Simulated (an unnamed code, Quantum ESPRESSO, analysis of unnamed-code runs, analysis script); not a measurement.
# Where H_P puts its levels in AlP (F-43m) (Quantum ESPRESSO)

At which Fermi levels does H_P in AlP (F-43m) change its charge? Model: a cell of 54 host atoms with 1 P taken out and 1 H put in.

Method: Quantum ESPRESSO plane-wave DFT, PBEsol, GBRV 1.5 PBEsol potentials, in Quantum ESPRESSO 7.5.

## (1) Starting point

The cell holds 54 atoms: 27 Al, 26 P and 1 H. Its edges and angles: a = 11.598 Å, b = 11.598 Å, c = 11.598 Å, α = 60.0°, β = 60.0°, γ = 60.0°. It derives from AlP (space group F-43m). Nearest the centre at fractional (0.417, 0.417, 0.417): H28 at 0.00 Å, Al29 at 2.37 Å, Al45 at 2.37 Å, Al33 at 2.37 Å, Al27 at 2.37 Å, P16 at 3.87 Å, P24 at 3.87 Å, P12 at 3.87 Å.

Coordinates:

```xyz
54
Lattice="0.0000 8.2014 8.2014 8.2014 0.0000 8.2014 8.2014 8.2014 0.0000" Properties=species:S:1:pos:R:3 pbc="T T T"
Al    0.0000    0.0000    0.0000
P     1.3669    1.3669    1.3669
Al    2.7338    2.7338    0.0000
P     4.1007    4.1007    1.3669
Al    5.4676    5.4676    0.0000
P     6.8345    6.8345    1.3669
Al    2.7338    0.0000    2.7338
P     4.1007    1.3669    4.1007
Al    5.4676    2.7338    2.7338
P     6.8345    4.1007    4.1007
Al    8.2014    5.4676    2.7338
P     9.5683    6.8345    4.1007
Al    5.4676    0.0000    5.4676
P     6.8345    1.3669    6.8345
Al    8.2014    2.7338    5.4676
P     9.5683    4.1007    6.8345
Al   10.9352    5.4676    5.4676
P    12.3020    6.8345    6.8345
Al    0.0000    2.7338    2.7338
P     1.3669    4.1007    4.1007
Al    2.7338    5.4676    2.7338
P     4.1007    6.8345    4.1007
Al    5.4676    8.2014    2.7338
P     6.8345    9.5683    4.1007
Al    2.7338    2.7338    5.4676
P     4.1007    4.1007    6.8345
Al    5.4676    5.4676    5.4676
H     6.8345    6.8345    6.8345
Al    8.2014    8.2014    5.4676
P     9.5683    9.5683    6.8345
Al    5.4676    2.7338    8.2014
P     6.8345    4.1007    9.5683
Al    8.2014    5.4676    8.2014
P     9.5683    6.8345    9.5683
Al   10.9352    8.2014    8.2014
P    12.3020    9.5683    9.5683
Al    0.0000    5.4676    5.4676
P     1.3669    6.8345    6.8345
Al    2.7338    8.2014    5.4676
P     4.1007    9.5683    6.8345
Al    5.4676   10.9352    5.4676
P     6.8345   12.3020    6.8345
Al    2.7338    5.4676    8.2014
P     4.1007    6.8345    9.5683
Al    5.4676    8.2014    8.2014
P     6.8345    9.5683    9.5683
Al    8.2014   10.9352    8.2014
P     9.5683   12.3020    9.5683
Al    5.4676    5.4676   10.9352
P     6.8345    6.8345   12.3020
Al    8.2014    8.2014   10.9352
P     9.5683    9.5683   12.3020
Al   10.9352   10.9352   10.9352
P    12.3020   12.3020   12.3020
```

The host's dielectric constants go in as inputs: 8.58 for the electrons alone, 10.80 with the ions, from a response run on this crystal (DFPT, PBEsol, ph.x of Quantum ESPRESSO) at that run's own cell.

The cell's shortest repeat is 11.6 Å.

## (2) Quantum ESPRESSO: the charge states

Each charge needs its own total energy at its own relaxed structure. Quantum ESPRESSO starts from the structures that the unnamed code relaxed in the same cell. A uniform background keeps charged cells neutral.

Method: Quantum ESPRESSO plane-wave DFT, PBEsol, GBRV 1.5 PBEsol potentials. One state in full; the table below says how the others differ.

pw.in reads:

```
&CONTROL
  calculation = 'relax'
  prefix = 'pwscf'
  outdir = './tmp'
  pseudo_dir = './pseudo'
  tprnfor = .true.
  disk_io = 'low'
  nstep = 70
  forc_conv_thr = 0.00078
  etot_conv_thr = 0.0001
/
&SYSTEM
  ibrav = 0
  nat = 54
  ntyp = 3
  ecutwfc = 40
  ecutrho = 324
  nbnd = 109
  occupations = 'fixed'
  tot_charge = 2
  nosym = .true.
/
&ELECTRONS
  conv_thr = 5d-08
  electron_maxstep = 100
  mixing_beta = 0.5
/
&IONS
  ion_dynamics = 'bfgs'
/
ATOMIC_SPECIES
Al    26.9815 al_pbesol_v1.uspp.F.UPF
P     30.9738 p_pbesol_v1.5.uspp.F.UPF
H      1.0080 h_pbesol_v1.4.uspp.F.UPF
CELL_PARAMETERS angstrom
   0.0000000000    8.2013632410    8.2013632410
   8.2013632410    0.0000000000    8.2013632410
   8.2013632410    8.2013632410    0.0000000000
ATOMIC_POSITIONS crystal
Al    -0.0002320520   -0.0015660067    0.0003432322
P      0.0826232217    0.0824684613    0.0833154487
[... 13 atom lines left out ...]
P      0.0873612766    0.7453043326    0.4172064318
[... 7 atom lines left out ...]
P      0.4176843499    0.0806001346    0.7490083909
[... 2 atom lines left out ...]
Al     0.3164168822    0.3167752737    0.3170011241
H      0.4099674598    0.4729703374    0.3991308871
Al     0.3203917952    0.3226324038    0.7039051742
[... 2 atom lines left out ...]
P      0.4175127561    0.7463770445    0.0857846921
Al     0.3384411895    0.6592972378    0.3362215640
P      0.4175705399    0.7478696689    0.4175972191
[... 5 atom lines left out ...]
P      0.7480129649    0.0819248867    0.4177488877
[... 3 atom lines left out ...]
P      0.7482756292    0.4192459009    0.0797305704
Al     0.6981242558    0.3254140169    0.3220984337
P      0.7485115662    0.4200219992    0.4193214031
[... 7 atom lines left out ...]
P      0.7500517921    0.7511209070    0.7492999938
K_POINTS crystal
1
0.25 0.25 0.25 1.0
```

pp_potential.in reads:

```
&INPUTPP
  prefix = 'pwscf'
  outdir = './tmp'
  filplot = 'potential.dat'
  plot_num = 11
/
&PLOT
  nfile = 1
  filepp(1) = 'potential.dat'
  iflag = 3
  output_format = 6
  fileout = 'potential.cube'
/
```

Command:

```
$ OMP_NUM_THREADS=1 mpirun -n 4 pw.x -in pw.in > pw.out
$ OMP_NUM_THREADS=1 mpirun -n 4 pp.x -in pp_potential.in > pp_potential.out
```

Output:

```text
[shortened: banners, details of potentials and solvers, and blank lines are left out]
     bravais-lattice index     =            0
     lattice parameter (alat)  =      21.9179  a.u.
     unit-cell volume          =    7445.3435 (a.u.)^3
     number of atoms/cell      =           54
     number of atomic types    =            3
     number of electrons       =       210.00
     number of Kohn-Sham states=          109
     kinetic-energy cutoff     =      40.0000  Ry
     charge density cutoff     =     324.0000  Ry
     scf convergence threshold =      5.0E-08
     mixing beta               =       0.5000
     number of iterations used =            8  plain     mixing
     energy convergence thresh.=      1.0E-04
     force convergence thresh. =      7.8E-04
     Exchange-correlation= SLA  PW   PSX  PSC
                           (   1   4  10   8   0   0   0)
     nstep                     =           70
     crystal axes: (cart. coord. in units of alat)
               a(1) = (   0.000000   0.707107   0.707107 )
               a(2) = (   0.707107   0.000000   0.707107 )
               a(3) = (   0.707107   0.707107   0.000000 )
     PseudoPot. # 1 for Al read from file:
     al_pbesol_v1.uspp.F.UPF
     Pseudo is Ultrasoft + core correction, Zval =  3.0
[...]
PseudoPot. # 2 for P  read from file:
     p_pbesol_v1.5.uspp.F.UPF
     Pseudo is Ultrasoft + core correction, Zval =  5.0
[...]
PseudoPot. # 3 for H  read from file:
     h_pbesol_v1.4.uspp.F.UPF
     Pseudo is Ultrasoft, Zval =  1.0
     atomic species   valence    mass     pseudopotential
     Al                3.00    26.98150     Al( 1.00)
     P                 5.00    30.97380     P ( 1.00)
     H                 1.00     1.00800     H ( 1.00)
     No symmetry found
     site n.     atom                  positions (alat units)
         1        Al     tau(   1) = (  -0.0008646   0.0000786  -0.0012714  )
[...]
number of k points=     1
                       cart. coord. in units 2pi/alat
        k(    1) = (   0.1767767   0.1767767   0.1767767), wk =   2.0000000
     Dense  grid:   733645 G-vectors     FFT dimensions: ( 125, 125, 125)
     Smooth grid:   254491 G-vectors     FFT dimensions: (  90,  90,  90)
     starting charge     211.9324, renormalised to     210.0000
     Self-consistent Calculation
     iteration #  1     ecut=    40.00 Ry     beta= 0.50
     total energy              =    -585.55690280 Ry
     estimated scf accuracy    <       3.06138468 Ry
     iteration #  2     ecut=    40.00 Ry     beta= 0.50
[...]
total energy              =    -586.07057950 Ry
     estimated scf accuracy    <       0.00000017 Ry
     iteration # 15     ecut=    40.00 Ry     beta= 0.50
[...]
k = 0.1768 0.1768 0.1768 ( 31782 PWs)   bands (ev):
    -6.6191  -6.0559  -5.7636  -5.7329  -5.6386  -5.5230  -5.5202  -5.4805
[...]
highest occupied, lowest unoccupied level (ev):     4.6664    6.3639
!    total energy              =    -586.07057954 Ry
     estimated scf accuracy    <       0.00000003 Ry
[...]
convergence has been achieved in  15 iterations
     Forces acting on atoms (cartesian axes, Ry/au):
     atom    1 type  1   force =     0.00000204   -0.00005471   -0.00000772
[...]
Total force =     0.000776     Total SCF correction =     0.000406
[...]
bfgs converged in   1 scf cycles and   0 bfgs steps
[...]
End of BFGS Geometry Optimization
     Final energy             =    -586.0705795446 Ry
[...]
ATOMIC_POSITIONS (crystal)
Al              -0.0002320520       -0.0015660067        0.0003432322
[...]
JOB DONE.
```

Elapsed: 2.1 min, on 4 MPI ranks of Arm Neoverse V1, shared host; peak memory 3.7 GiB.

The runs, on 4 MPI ranks of Arm Neoverse V1, shared host:

| charge | moment held (μB) | k-points | occupations | outcome | force calls | largest force component (eV/Å) | time |
| --- | --- | --- | --- | --- | --- | --- | --- |
| +2 | no spin | one point at (¼, ¼, ¼) | fixed | converged | 1 | 0.0050 | 2.1 min |
| +2 | no spin | 2×2×2 shifted by half a step | fixed | converged | 1 | 0.14 | 5.7 min |
| 0 | no spin | one point at (¼, ¼, ¼) | fixed | converged | 1 | 0.020 | 1.9 min |
| 0 | no spin | 2×2×2 shifted by half a step | fixed | converged | 1 | 0.19 | 5.1 min |
| −1 | 1 | one point at (¼, ¼, ¼) | fixed | converged | 1 | 0.017 | 3.6 min |
| −1 | 1 | 2×2×2 shifted by half a step | fixed | converged | 1 | 0.23 | 12 min |
| +1 | 1 | one point at (¼, ¼, ¼) | fixed | converged | 1 | 0.016 | 3.4 min |
| +1 | 1 | 2×2×2 shifted by half a step | fixed | converged | 1 | 0.082 | 11 min |
| +3 | 1 | one point at (¼, ¼, ¼) | fixed | converged | 1 | 0.017 | 3.5 min |
| +3 | 1 | 2×2×2 shifted by half a step | fixed | converged | 1 | 0.14 | 12 min |

## (3) Corrections and levels

A charged cell interacts with its periodic copies and the background. The energy of a point charge, screened by the host's static dielectric constant, removes the leading part. The potential at far atoms (Gaussian weight of 0.7 Å), less the host's and less the model's, gives a shift, which enters times the charge.

The host is the defect-free supercell at the same k-points; band edges come from the unit cell, dense mesh. Chemical potentials: Al (fcc), H (H2 molecule) and P (black phosphorus), in the same program.

Quantum ESPRESSO, by state, in eV:

| charge | moment (μB) | energy over the host, electrons at the valence top | point-charge term | shift at far sites | its spread | correction |
| --- | --- | --- | --- | --- | --- | --- |
| +2 | 0 | 196.982 | 0.745 | -0.245 | 0.040 | 0.254 |
| 0 | 0 | 198.627 | 0.000 | -0.148 | 0.013 | 0.000 |
| −1 | 1 | 200.082 | 0.186 | -0.104 | 0.027 | 0.290 |
| +1 | 1 | 198.001 | 0.186 | -0.196 | 0.018 | -0.010 |
| +3 | 1 | 197.289 | 1.677 | -0.314 | 0.033 | 0.736 |

Potentials at atomic sites for charge +2, some of the atoms:

| atom | distance from the model charge, at the starting site (Å) | potential less the host's (eV) | point-charge model (eV) |
| --- | --- | --- | --- |
| Al33 | 2.298 | 0.016 | -0.442 |
| Al27 | 2.839 | -0.651 | -0.235 |
| P34 | 3.852 | -0.140 | -0.024 |
| P44 | 3.877 | -0.313 | -0.021 |
| P26 | 3.890 | -0.365 | -0.019 |
| P22 | 3.908 | -0.350 | -0.017 |
| Al31 | 4.551 | -0.107 | 0.057 |
| Al35 | 4.561 | -0.109 | 0.058 |
| Al43 | 4.566 | -0.182 | 0.058 |
| Al11 | 4.571 | -0.186 | 0.059 |
| P14 | 5.472 | -0.088 | 0.126 |
| P6 | 5.495 | -0.134 | 0.127 |
| Al19 | 5.926 | -0.120 | 0.104 |
| Al7 | 5.955 | -0.197 | 0.104 |
| P4 | 6.689 | -0.124 | 0.126 |
| P8 | 6.692 | -0.157 | 0.126 |
| Al37 | 7.088 | -0.057 | 0.153 |
| Al1 | 7.097 | -0.060 | 0.154 |

Levels between the charges obtained, the lowest state of each, in eV from the valence top:

| level | corrected | uncorrected |
| --- | --- | --- |
| (+3/+2) | -0.788 | -0.307 |
| (+2/+1) | 0.755 | 1.019 |
| (+1/0) | 0.636 | 0.626 |
| (0/−1) | 1.746 | 1.455 |

Limit set by the element alone; other compounds of these elements are not counted. Chemical potentials from the elements' reference states: Al 0.00 eV, P -1.14 eV, H 0.00 eV. Formation energies (Al-rich), with the Fermi level at the valence top and at the conduction bottom (gap 1.45 eV):

| charge | at valence top (eV) | at conduction bottom (eV) | correction included (eV) |
| --- | --- | --- | --- |
| +3 | 1.88 | 6.23 | 0.74 |
| +2 | 1.09 | 3.99 | 0.25 |
| +1 | 1.84 | 3.29 | -0.01 |
| 0 | 2.48 | 2.48 | 0.00 |
| −1 | 4.23 | 2.78 | 0.29 |

(Fermi level (eV), lowest formation energy (eV)): (0.00, 1.09), (0.13, 1.35), (0.26, 1.62), (0.40, 1.88), (0.53, 2.14), (0.66, 2.41), (0.79, 2.48), (0.92, 2.48), (1.05, 2.48), (1.19, 2.48), (1.32, 2.48), (1.45, 2.48)

Limit set by the element alone; other compounds of these elements are not counted. Chemical potentials from the elements' reference states: P 0.00 eV, Al -1.14 eV, H 0.00 eV. Formation energies (P-rich), with the Fermi level at the valence top and at the conduction bottom (gap 1.45 eV):

| charge | at valence top (eV) | at conduction bottom (eV) | correction included (eV) |
| --- | --- | --- | --- |
| +3 | 3.02 | 7.37 | 0.74 |
| +2 | 2.23 | 5.13 | 0.25 |
| +1 | 2.99 | 4.44 | -0.01 |
| 0 | 3.62 | 3.62 | 0.00 |
| −1 | 5.37 | 3.92 | 0.29 |

```csv
Fermi level (eV),lowest formation energy (eV)
0.00,2.23
0.13,2.50
0.26,2.76
0.40,3.02
0.53,3.29
0.66,3.55
0.79,3.62
0.92,3.62
1.05,3.62
1.19,3.62
1.32,3.62
1.45,3.62
```

## (4) Results

```
gap of the host                                                                                            : 1.45 eV
level (plus 2/0)                                                                                           : 0.70 eV above the valence top
formation energy at charge plus 2, Fermi level at the valence top, the exchanged atoms from their elements : 2.23 eV
formation energy at charge plus 1, Fermi level at the valence top, the exchanged atoms from their elements : 2.99 eV
formation energy at charge 0, Fermi level at the valence top, the exchanged atoms from their elements      : 3.62 eV
```

With Quantum ESPRESSO, H_P has (+2/0) at 0.70 eV above the valence top, in a gap of 1.45 eV (charges −1 to +3 were run). The largest correction, 0.736 eV at charge +3, is 1.677 eV from the point charge and -0.941 eV from the shift. Of the steps between neighbouring charges, (+3/+2) (-0.79 eV) and (0/−1) (1.75 eV) lie outside the gap. Where such a step puts a carrier into a host band, it costs more at these k-points than at the band edge (no band-filling term is applied), and its value means little; where the carrier stays bound, the too small gap or a large relaxation puts the step outside. The step into charge +1 lies higher than the step out of it, so by these energies that charge is never the lowest (negative-U order). At charge +3 the lowest empty level stands within 0.1 eV of the host's valence top or under it, so that hole isn't clearly bound. The largest move off an ideal site is 0.6 Å at charge +2 and 1.9 Å at −1; each charge was relaxed from one start, so a lower structure may have been missed. At some charges H28 ends up to 1.8 Å off the site that it was put on. At the relaxations' single k-point the defect-free supercell missed the unit cell's energy by 0.09 eV an atom, so the energies were taken again on a 2×2×2 mesh, where forces reach 0.23 eV/Å: the structures are not quite minima there. The foreign element is taken from its own standard phase; compounds that it forms with the host's elements would lower its chemical potential, for oxides and fluorides by several eV, and raise these energies as much. The elemental reference is the H2 molecule, taken at 0 K, with no correction of the binding and no zero-point energy. Limits: PBEsol makes the gap too small and tends to spread out bound carriers; force components of up to 0.23 eV/Å remain in a run at the final settings.

[Logs are printed without paths, hosts, clocks, repeated set-up lines and the standing remarks that a program may print on its own settings, such as how far it seeks lower states.]

[Hosts, paths, dates, database ids (printed as entryN), source tags and the programs' standing remarks are cut or masked in the printed files.]

[Where a table of states has a column of steps, it counts the stored structures, which are thinned; the runs took as many ionic steps or more.]

[For some hosts the program warned that the k-mesh of the response run may be too coarse for force constants and the static dielectric constant; such warnings are not shown here.]
